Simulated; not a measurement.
# One crystal, many levels of theory: MoS2 (P6_3/mmc), part 2 of 2

Aim: the gap of MoS2 (P6_3/mmc) at several levels of theory on one structure, with the time that each takes.

Density functionals, hybrids and G0W0, plane waves, PAW. Known limits of the many-body steps: finite bands, screening cutoff and k mesh; no spin-orbit coupling in G0W0.

So far. Step 5 (HSE06+SOC on the 6×6×2 mesh): Over mesh and listed points the gap is 1.438 eV, from k = Γ to k = (0.167, 0.167, 0.000). The least direct gap found is 2.063 eV, at k = (0.333, 0.333, 0.000). HSE06+SOC against HSE06: 1.438 − 1.445 = −0.007 eV, with the same mesh, set of files (read in its fully relativistic form for the spin-orbit run) and cutoff, and both edges at the same k points.

The database entry behind the starting cell differs from later determinations by our own check (about 0.3 % long), so it need not match the best structure at ambient conditions.

In doubt: masses and optical values from hybrid runs of this build are listed as unsure (steps 7, 8), which bears on the screening that GW takes from such a start.

### Step 7. G0W0@HSE06, 9×9×2 mesh, 637 empty bands, screening to 190 eV, hard PAW files

This step: G0W0 on HSE06, plane waves, PAW.

Input file input.yaml:

```yaml
crystal:
  lattice:
    - [3.169, 0.0, 0.0]
    - [-1.5845, 2.7444345046, 0.0]
    - [0.0, 0.0, 12.324]
  atoms:
    - { symbol: Mo, position: [0.3333333333, 0.6666666667, 0.25] }
    - { symbol: Mo, position: [0.6666666667, 0.3333333333, 0.75] }
    - { symbol: S, position: [0.3333333333, 0.6666666667, 0.623] }
    - { symbol: S, position: [0.6666666667, 0.3333333333, 0.123] }
    - { symbol: S, position: [0.3333333333, 0.6666666667, 0.877] }
    - { symbol: S, position: [0.6666666667, 0.3333333333, 0.377] }
kpoints:
  mp_grid: { grid: [9, 9, 2] }
hamiltonian:
  xc: hse06
  pseudopotentials: { kind: paw, source: dft }
scf:
  occupations: { method: fixed }
gw:
  n_empty_bands: 637
  ecut_chi: 190.0
  qp_bands: [v2, c2]
  qp_kpoints: band_edges
  screening: { model: contour_deformation }
```

Run with:

```
> dft run input.yaml --threads 4 --pin off --max-ram 138240MiB --backend cuda --events-out ev --progress --plain --runs-dir out --devices 1 --max-vram 26GiB
```

Numbers of over 12 decimals in the logs are rounded to 6 here.

The program printed:

```text
GPUs: using 1 of 1 available (devices: 1).
[...]
GPU FFT provider: cuFFT
GPU libraries: cuBLAS 13.8.2, cuFFT 12.4.0, cuSOLVER 12.3.4
Crystal: 6 atoms, lattice volume = 107.183 Å³
Basis set: ecut = 510 eV, 2787 PW (Γ)
Bands: 32, of which v1, the nominal top of the filled ones, is band 26 counted from 1 (25 counted from 0)
Symmetry: 24 space group operations
[...]
k-points: 24 of 162
[...]
1    27     13.3819   -13.5603    -4.3930   -17.9202  0.7657    13.3488    13.3488  root
     1    28     13.3819   -13.5603    -4.3930   -17.9202  0.7657    13.3488    13.3488  root
[...]
23    25      9.8628   -19.0045     0.1701   -18.8271  0.7653     9.8555     9.8555  root
    23    26      9.8628   -19.0045     0.1701   -18.8271  0.7653     9.8555     9.8555  root
    23    27     12.0681   -16.0661    -3.8835   -20.0396  0.7591    12.1581    12.1580  root
    23    28     12.0681   -16.0661    -3.8835   -20.0396  0.7591    12.1581    12.1580  root
[key lines of the parts left out:]
Free energy (F): -13532.999138 eV
Fermi energy:    10.554927 eV
```

The job ended after 3.3 min (1 × NVIDIA H100 80GB HBM3 (shared by 3 runs) with 4 threads of AMD EPYC 7R13 (Zen 3), shared host; peak memory 4.3 GiB; 5.4 min of CPU time).

Numbers from this step:

```
bands summed                                    : 663
RPA ε∞ on this mesh (eigenvalues)               : 5.114, 11.61, 11.61
plane waves in the screening matrix             : 675
G0W0 gap over the corrected points              : 1.551 eV
k of the valence top                            : 0, 0, 0
k of the conduction bottom                      : 0.1111, 0.2222, 0
starting gap on the mesh                        : 1.512 eV
Z at the valence top                            : 0.7639
Z at the conduction bottom                      : 0.7713
least direct G0W0 gap over the corrected points : 2.204 eV
```

Over 16 of 24 irreducible mesh points the G0W0 gap is 1.551 eV, from k = Γ to k = (0.111, 0.222, 0.000). The HSE06 gap of this run on the mesh is 1.512 eV. Other states bound it: the two that bound the G0W0 gap lie 1.526 eV apart in HSE06, so state for state the correction is 1.551 − 1.526 = +0.025 eV, while gap against gap it is 1.551 − 1.512 = +0.039 eV. G0W0@HSE06 against G0W0@PBE with 663 bands (a further run, in the table below): 1.551 − 1.339 = +0.212 eV, with the same mesh, files and cutoffs, and both edges at the same k points.

### Step 8. G0W0@PBE0, 9×9×2 mesh, 637 empty bands, screening to 190 eV, hard PAW files

This step: G0W0 on PBE0, plane waves, PAW.

Changes to input.yaml since step 7:

```diff
@@ -15,3 +15,3 @@
 hamiltonian:
-  xc: hse06
+  xc: pbe0
   pseudopotentials: { kind: paw, source: dft }
```

The program printed:

```text
GPUs: using 1 of 1 available (devices: 1).
[...]
GPU FFT provider: cuFFT
GPU libraries: cuBLAS 13.8.2, cuFFT 12.4.0, cuSOLVER 12.3.4
Crystal: 6 atoms, lattice volume = 107.183 Å³
Basis set: ecut = 510 eV, 2787 PW (Γ)
Bands: 32, of which v1, the nominal top of the filled ones, is band 26 counted from 1 (25 counted from 0)
Symmetry: 24 space group operations
[...]
k-points: 24 of 162
[...]
1    27     13.7375   -13.5507    -4.3089   -17.5594  0.7818    13.4383    13.4374  root
     1    28     13.7375   -13.5507    -4.3089   -17.5594  0.7818    13.4383    13.4374  root
[...]
23    25      9.5267   -19.0026     0.1353   -19.1314  0.7827     9.7904     9.7908  root
    23    26      9.5267   -19.0026     0.1353   -19.1314  0.7827     9.7904     9.7908  root
    23    27     12.3824   -16.0415    -3.8124   -19.6845  0.7768    12.2132    12.2130  root
    23    28     12.3824   -16.0415    -3.8124   -19.6845  0.7768    12.2132    12.2130  root
[key lines of the parts left out:]
Free energy (F): -13532.960358 eV
Fermi energy:    10.219511 eV
```

Wall time 3.2 min (1 × NVIDIA H100 80GB HBM3 (shared by 3 runs) with 4 threads); peak memory 4.2 GiB; 5.3 min of CPU time.

This step gave:

```
bands summed                                    : 663
RPA ε∞ on this mesh (eigenvalues)               : 4.723, 10.11, 10.11
plane waves in the screening matrix             : 675
G0W0 gap over the corrected points              : 1.681 eV
k of the valence top                            : 0, 0, 0
k of the conduction bottom                      : 0.1111, 0.2222, 0
starting gap on the mesh                        : 2.162 eV
Z at the valence top                            : 0.7812
Z at the conduction bottom                      : 0.7874
least direct G0W0 gap over the corrected points : 2.323 eV
```

Over 15 of 24 irreducible mesh points the G0W0 gap is 1.681 eV, from k = Γ to k = (0.111, 0.222, 0.000). The PBE0 gap of this run on the mesh is 2.162 eV. Other states bound it: the two that bound the G0W0 gap lie 2.197 eV apart in PBE0, so state for state the correction is 1.681 − 2.197 = −0.516 eV, while gap against gap it is 1.681 − 2.162 = −0.481 eV. G0W0@PBE0 against G0W0@HSE06 with 663 bands: 1.681 − 1.551 = +0.130 eV, with the same mesh, files and cutoffs, and both edges at the same k points. The program's warnings for this run: coarse exchange mesh.

### Step 9. The ladder

Each gap is the least one over the points named; times are wall times on shared hosts, not benchmarks. A G0W0 time includes the run's own self-consistent start. Runs with listed points see these and the mesh alone, so an edge that moves elsewhere is missed. Rows marked * are further runs, not shown as steps, whose inputs differ from the G0W0 step on the same start in the columns given; solver thresholds can differ too.

| level | mesh | files, cutoff | bands summed, screening | points | gap (eV) | valence top | conduction bottom | least direct gap (eV) | time |
| --- | --- | --- | --- | --- | --- | --- | --- | --- | --- |
| PBE | 12×12×2 | soft_1 PAW, 420 eV | - | mesh and path | 0.885 | Γ | (0.167, 0.167, 0.000) | 1.654 | 7 s |
| PBE+SOC | 12×12×2 | soft_1 PAW, 420 eV | - | mesh and listed points | 0.880 | Γ | (0.167, 0.167, 0.000) | 1.621 | 13 s |
| HSE06 | 6×6×2 | soft_1 PAW, 420 eV | - | mesh and listed points | 1.445 | Γ | (0.167, 0.167, 0.000) | 2.116 | 14 s |
| HSE06+SOC | 6×6×2 | soft_1 PAW, 420 eV | - | mesh and listed points | 1.438 | Γ | (0.167, 0.167, 0.000) | 2.063 | 44 s |
| G0W0@PBE* | 9×9×2 | hard PAW, 510 eV | 306, 110 eV | 17 of 24 irreducible mesh points | 1.301 | Γ | (0.111, 0.222, 0.000) | 2.065 | 38 s |
| G0W0@PBE* | 9×9×2 | hard PAW, 510 eV | 663, 190 eV | 17 of 24 irreducible mesh points | 1.339 | Γ | (0.111, 0.222, 0.000) | 2.060 | 1.8 min |
| G0W0@PBE* | 9×9×2 | hard PAW, 510 eV | 1105, 270 eV | 17 of 24 irreducible mesh points | 1.352 | Γ | (0.111, 0.222, 0.000) | 2.048 | 4.7 min |
| G0W0@PBE | 9×9×2 | hard PAW, 510 eV | 1828, 380 eV | 17 of 24 irreducible mesh points | 1.360 | Γ | (0.111, 0.222, 0.000) | 2.038 | 13 min |
| G0W0@PBE* | 12×12×2 | hard PAW, 510 eV | 306, 110 eV | 23 of 38 irreducible mesh points | 1.211 | Γ | (0.167, 0.167, 0.000) | 2.060 | 1.9 min |
| G0W0@HSE06 | 9×9×2 | hard PAW, 510 eV | 663, 190 eV | 16 of 24 irreducible mesh points | 1.551 | Γ | (0.111, 0.222, 0.000) | 2.204 | 3.3 min |
| G0W0@PBE0 | 9×9×2 | hard PAW, 510 eV | 663, 190 eV | 15 of 24 irreducible mesh points | 1.681 | Γ | (0.111, 0.222, 0.000) | 2.323 | 3.2 min |

### Step 10. What came out

```yaml
pbe_over_mesh_and_path: 0.885 eV
pbe_soc_over_mesh_and_listed_points: 0.880 eV
hse06_over_mesh_and_listed_points: 1.445 eV
hse06_soc_over_mesh_and_listed_points: 1.438 eV
g0w0_pbe_1828_bands_9x9x2_over_17_of_24_irreducible_mesh_points: 1.360 eV
g0w0_hse06_over_16_of_24_irreducible_mesh_points: 1.551 eV
g0w0_pbe0_over_15_of_24_irreducible_mesh_points: 1.681 eV
known_limits: finite bands, screening cutoff and k mesh; no spin-orbit coupling in G0W0
```

What this shows: The rows run from 0.880 eV (PBE+SOC) to 1.681 eV (G0W0@PBE0). They differ in mesh, files, plane-wave cutoff, bands and screening cutoff of G0W0 and the points over which the gap was sought as well as in level, so only pairs that share these are like for like. PBE+SOC against PBE: 0.880 − 0.885 = −0.005 eV, with the same mesh, set of files (read in its fully relativistic form for the spin-orbit run) and cutoff, and both edges at the same k points. The spin-orbit run sees mesh and listed points alone, so its gap is an upper bound: the coupling can move an edge off these points, and the change over the zone, its sign included where it is small, is not known. HSE06+SOC against HSE06: 1.438 − 1.445 = −0.007 eV, with the same mesh, set of files (read in its fully relativistic form for the spin-orbit run) and cutoff, and both edges at the same k points. The spin-orbit run sees mesh and listed points alone, so its gap is an upper bound: the coupling can move an edge off these points, and the change over the zone, its sign included where it is small, is not known. G0W0@HSE06 against G0W0@PBE with 663 bands: 1.551 − 1.339 = +0.212 eV, with the same mesh, files and cutoffs, and both edges at the same k points. G0W0@PBE0 against G0W0@HSE06 with 663 bands: 1.681 − 1.551 = +0.130 eV, with the same mesh, files and cutoffs, and both edges at the same k points. G0W0@PBE (1828 bands, 9×9×2) moves the gap of its own start on the mesh by 1.360 − 0.960 = +0.400 eV, between the same two levels. Over mesh and path, PBE puts the conduction bottom at k = (0.167, 0.167, 0.000), where no G0W0 correction was computed. The G0W0 gap over the whole zone is therefore not known from this run; at its settings it can only be equal to or under the 1.360 eV found, and no correction is carried over from another point. For the start itself the gap is 0.885 eV over mesh and path and 0.960 eV on the mesh of the G0W0 run, in runs that differ in mesh (12×12×2 and 9×9×2), files (soft_1 PAW and hard PAW) and plane-wave cutoff (420 eV and 510 eV). G0W0@HSE06 moves the gap of its own start on the mesh by 1.551 − 1.512 = +0.039 eV, with other states at the edges (they lie 1.526 eV apart at the start). Over mesh and listed points, HSE06 puts the conduction bottom at k = (0.167, 0.167, 0.000), where no G0W0 correction was computed. The G0W0 gap over the whole zone is therefore not known from this run; at its settings it can only be equal to or under the 1.551 eV found, and no correction is carried over from another point. For the start itself the gap is 1.445 eV over mesh and listed points and 1.512 eV on the mesh of the G0W0 run, in runs that differ in mesh (6×6×2 and 9×9×2), files (soft_1 PAW and hard PAW) and plane-wave cutoff (420 eV and 510 eV). G0W0@PBE0 moves the gap of its own start on the mesh by 1.681 − 2.162 = −0.481 eV, with other states at the edges (they lie 2.197 eV apart at the start). No PBE0 run over points off the mesh is shown, so for G0W0@PBE0 the gap over the whole zone is not known. What spin-orbit coupling does to the G0W0 levels was not computed, so no sum with the G0W0 gap is formed. For G0W0@PBE: from 306 bands and 110 eV to 1828 bands and 380 eV the gap moves by 1.360 − 1.301 = +0.059 eV (rung by rung 1.301, 1.339, 1.352, 1.360 eV); bands and screening cutoff rise together, so their parts are not told apart. A line in one over the bands through the two highest rungs gives 1.360 + (1.360 − 1.352) × 1105 / (1828 − 1105) = 1.372 eV, and through the pair below 1.352 + (1.352 − 1.339) × 663 / (1105 − 663) = 1.372 eV. The two agree within 0.03 eV and the same two states bound the gap in each rung, so 1.372 eV is taken as an estimate of the limit on this mesh. The other G0W0 rows are shown at one basis each (663 bands), so their distance from the limit is not known here. With the 12×12×2 mesh in place of the 9×9×2 mesh and all else as in the G0W0@PBE row with 306 bands, the gap differs by 1.211 − 1.301 = −0.090 eV, and that of the start by 0.885 − 0.960 = −0.075 eV; an edge lies at another k point, so this need not be the shift of one pair of states. For G0W0@PBE0: the program's warnings for this run: coarse exchange mesh. The G0W0 runs are scalar-relativistic. G0W0 is shown with one set of atomic data (hard PAW), so the error from the files is not known here.

[Paths, hosts, dates, memory and timing lines, banners, echoed tables and standing remarks are left out of the program output.]

[Logs are printed without paths, hosts, clocks, repeated set-up lines and the standing remarks that a program may print on its own settings, such as how far it seeks lower states.]

[Runs of the session that timed out or met a known fault of the program may be left out.]

[Cells called generated may have been cut or substituted from an entry of the Crystallography Open Database or the Materials Project.]

[Hosts, paths, dates, database ids (printed as entryN), source tags and the programs' standing remarks are cut or masked in the printed files.]

[Where an RPA ε∞ is given, it is that of the G0W0 mesh and is not shown converged in it. Names of k-points follow the symmetry that the program found, which can be lower than the space group named. Band edges on a path are those of the sampled points; other points can move an edge, and change direct to indirect where valleys lie close.]

[Hybrid gaps are those of their k-mesh and are not shown converged in it.]
